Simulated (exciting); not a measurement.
# Core excitons at the Hf L₃ edge of SrHfO3, part 2 of 2

Aim: the Hf L₃ absorption edge of SrHfO3 with the electron–hole interaction treated explicitly, and what each term of the kernel does.

exciting sodium; X-ray absorption, core-level Bethe-Salpeter equation, exchange and statically screened direct term, Tamm-Dancoff, all-electron LAPW+lo LDA.

So far. Step 5 (Independent particles): Maxima (height): 5.9 eV (0.84). Against the singlet run the r.m.s. difference is 62 %. Moving the earlier curve by +4.8 eV leaves 14 %. The highest maximum lies at 5.9 eV (0.84), against -1.6 eV (1.00). Step 6 (Exchange alone): Maxima (height): 5.9 eV (0.84). The spectrum is that of the independent-particle run within 1 %.

## 7. A changed run

In this try the input is made faulty on purpose, to show what that does.

File input.xml:

```
<input>
  <title>SrHfO3</title>
  <structure speciespath="." autormt="false" epslat="1.0e-5">
    <crystal>
      <basevect>-5.4121543227 5.4121543227 7.8101171670</basevect>
      <basevect>5.4121543227 -5.4121543227 7.8101171670</basevect>
      <basevect>5.4121543227 5.4121543227 -7.8101171670</basevect>
    </crystal>
    <species speciesfile="Hf.xml" rmt="2.196">
      <atom coord="0.0000000000 0.0000000000 0.0000000000"/>
      <atom coord="0.5000000000 0.5000000000 0.0000000000"/>
    </species>
    <species speciesfile="Sr.xml" rmt="2.415">
      <atom coord="0.7500000000 0.2500000000 0.5000000000"/>
      <atom coord="0.2500000000 0.7500000000 0.5000000000"/>
    </species>
    <species speciesfile="O.xml" rmt="1.592">
      <atom coord="0.2500000000 0.2500000000 0.0000000000"/>
      <atom coord="0.7500000000 0.7500000000 0.0000000000"/>
      <atom coord="0.3015874300 0.8015874300 0.1031748600"/>
      <atom coord="0.8015874300 0.6984125700 0.5000000000"/>
      <atom coord="0.1984125700 0.3015874300 0.5000000000"/>
      <atom coord="0.6984125700 0.1984125700 0.8968251400"/>
    </species>
  </structure>
  <groundstate do="skip" xctype="LDA_PW" ngridk="3 3 4" rgkmax="6.5" gmaxvr="14" nempty="8" swidth="0.001" maxscl="100" epsengy="1e-5"/>
  <xs xstype="BSE" ngridk="1 1 2" ngridq="1 1 2" vkloff="0 0 0" rgkmax="6.5" nempty="69" gqmax="3" lmaxapwwf="5" lmaxemat="3" broad="0.08820" tevout="true">
    <energywindow intv="346.620 348.237" points="439"/>
    <screening screentype="full" nempty="101"/>
    <BSE xas="true" xasspecies="1" xasatom="1" xasedge="L3" bsetype="singlet" nstlxas="1 65"/>
    <qpointset>
      <qpoint>0 0 0</qpoint>
    </qpointset>
    <plan>
      <doonly task="xsgeneigvec"/>
      <doonly task="writepmatxs"/>
      <doonly task="scrgeneigvec"/>
      <doonly task="scrwritepmat"/>
      <doonly task="screen"/>
      <doonly task="scrcoulint"/>
    </plan>
  </xs>
</input>
```

File input.xml for the exchange start (cutoff and plan only):

```
  gqmax="2"
  <plan>
    <doonly task="exccoulint"/>
  </plan>
```

File input.xml for the last start (plan only):

```
  <plan>
    <doonly task="bse"/>
  </plan>
```

Launch:

```console
$ OMP_NUM_THREADS=1 mpirun -n 2 exciting
$ OMP_NUM_THREADS=1 mpirun -n 2 exciting
$ OMP_NUM_THREADS=2 exciting
```

Numbers of over 12 decimals in the logs are rounded to 6 here.

The log of the run:

```text
| EXCITING SODIUM started for task xsgeneigvec ( 301)                          =
One-shot GS runs for BSE calculations
One-shot GS runs for k+qmt/2 grids
Info(xsgeneigvec): Generating eigenvectors for Q-point      1
Info(xsgeneigvec): Generation of eigenvectors finished
| EXCITING SODIUM started for task writepmatxs ( 320)                          =
Info(writepmatxs): Momentum matrix elements finished
| EXCITING SODIUM started for task scrgeneigvec ( 401)                         =
One-shot GS runs for BSE calculations
One-shot GS runs for k+qmt/2 grids
[...]
Info(setup_bse_block): Setting up RR part of hamiltonian
Info(setup_bse_block): Singlet spin state
Info(bse): Diagonalizing RR Hamiltonian (TDA)
Info(bse): Invoking Lapack routine ZHEEVR
       520 eigen solutions found in the interval:
         i1=       1 i2=     520
Info(bse): Writing excition energies and oscillator strengths to text file.
Info(makespectrum_dist): Making spectrum using formula for coupling with time reversed AR basis.
Info(makespectrum_dist): Using formalism for vanishing momentum transfer.
Info(writederived): Writing quantities derived from the macroscopic dielectric function.
Info(bselauncher): Spectrum finished for iqmt=  1
Info(bselauncher): All done for BSE type singlet
```

It took 9.7 min on 2 MPI ranks of Intel Xeon at 2.50GHz (Skylake/Cascade Lake), shared host.

The input has a fault: a coarse mesh through the zone centre samples only symmetric points. In all it changes the k mesh from 2×2×3 to 1×1×2 and mesh offset from shifted to 0 0 0. The spectrum differs from the singlet run by 6 % r.m.s. The highest maximum lies at 1.2 eV (1.01), against -1.6 eV (1.00). The first bright state moves from -2.00 to -2.61 eV. The lowest bare transition of this run lies at 0.00 eV, against 0.22. A coarse mesh samples few band energies, and it inflates the long-range part of the attraction. Symmetric points repeat the same band energies.

```
E (eV)  first run  this run
 -11.0       0.08      0.08
 -10.0       0.10      0.10
  -9.0       0.12      0.12
  -8.0       0.15      0.16
  -7.0       0.20      0.21
  -6.0       0.27      0.28
  -5.0       0.38      0.40
  -4.0       0.55      0.58
  -3.0       0.79      0.80
  -2.0       0.98      0.94
  -1.0       0.98      0.95
   0.0       0.93      0.96
   1.0       0.95      1.00
   2.0       0.95      0.97
   3.0       0.85      0.82
   4.0       0.68      0.65
   5.0       0.53      0.52
   6.0       0.42      0.43
   7.0       0.35      0.39
   8.0       0.31      0.35
   9.0       0.27      0.30
  10.0       0.24      0.25
  11.0       0.23      0.22
  12.0       0.22      0.20
  13.0       0.22      0.19
  14.0       0.22      0.19
  15.0       0.21      0.20
  16.0       0.21      0.22
  17.0       0.20      0.22
  18.0       0.20      0.21
  19.0       0.19      0.22
  20.0       0.18      0.23
  21.0       0.16      0.22
  22.0       0.14      0.19
```

## 8. From independent particles to the full kernel

```
  level  curve passes 0.15 (eV)  highest maximum (eV)  its height
     IP                    -3.6                   5.9        0.84
    RPA                    -3.6                   5.9        0.84
singlet                    -8.0                  -1.6        1.00
```

```
E (eV)    IP   RPA  singlet
 -11.0  0.04  0.04     0.08
 -10.0  0.05  0.05     0.10
  -9.0  0.05  0.05     0.12
  -8.0  0.06  0.06     0.15
  -7.0  0.07  0.07     0.20
  -6.0  0.09  0.09     0.27
  -5.0  0.11  0.11     0.38
  -4.0  0.13  0.13     0.55
  -3.0  0.18  0.18     0.79
  -2.0  0.24  0.24     0.98
  -1.0  0.34  0.33     0.98
   0.0  0.47  0.47     0.93
   1.0  0.63  0.63     0.95
   2.0  0.76  0.76     0.95
   3.0  0.81  0.81     0.85
   4.0  0.82  0.82     0.68
   5.0  0.83  0.83     0.53
   6.0  0.84  0.84     0.42
   7.0  0.81  0.81     0.35
   8.0  0.75  0.75     0.31
   9.0  0.67  0.67     0.27
  10.0  0.57  0.57     0.24
  11.0  0.47  0.47     0.23
  12.0  0.40  0.40     0.22
  13.0  0.35  0.35     0.22
  14.0  0.32  0.32     0.22
  15.0  0.30  0.30     0.21
  16.0  0.29  0.29     0.21
  17.0  0.29  0.29     0.20
  18.0  0.29  0.29     0.20
  19.0  0.28  0.28     0.19
  20.0  0.28  0.28     0.18
  21.0  0.27  0.27     0.16
  22.0  0.25  0.25     0.14
```

## 9. Summary of results

| Property | Result |
| --- | --- |
| absorber and edge | Hf L₃, atom 1 |
| surroundings | 6 O at 2.07 Å (octahedral, site symmetry 4/m) |
| first bright state | -2.00 eV from the Kohn–Sham onset, on this mesh |
| highest maximum | -1.6 eV |
| cost of the BSE run | 64 min on 2 MPI ranks of Intel Xeon at 2.50GHz (Skylake/Cascade Lake), shared host; the last task ran on as many threads |

Is a core exciton bound? Yes on this mesh: the first bright state (over 5 % of the brightest) lies at -2.00 eV from the Kohn–Sham onset and at -2.22 eV from the lowest bare transition of its own mesh. Exchange alone changes the independent-particle spectrum by 0.0 % r.m.s. Binding energies aren't converged on 12 k points, and fine structure above the first lines is partly noise of the mesh. The kernel cutoff is low for a compact core orbital, so the effect of exchange is a lower bound. The zero comes from the unshifted 3×3×4 ground-state mesh; it is exact only where the band minimum lies on that mesh. The conduction states carry no spin here, so the exchange coupling to the spinor core hole is only partly held. This core level is treated alone, with no coupling to its spin–orbit partner. The Kohn–Sham onset, 9444 eV, is no photon energy (tabulated edge of the element: 9561 eV): the scale needs a rigid shift. No quasiparticle correction widens the gap or stretches the bands. Vibrations and energy-dependent lifetimes are left out. The structure is a Materials Project entry, computed there, and may be a hypothetical form.

[Banner, clock and machine lines of the logs are left out without a mark of their own.]

[Logs are printed without paths, hosts, clocks, repeated set-up lines and the standing remarks that a program may print on its own settings, such as how far it seeks lower states.]

[Hosts, paths, dates, database ids (printed as entryN), source tags and the programs' standing remarks are cut or masked in the printed files.]
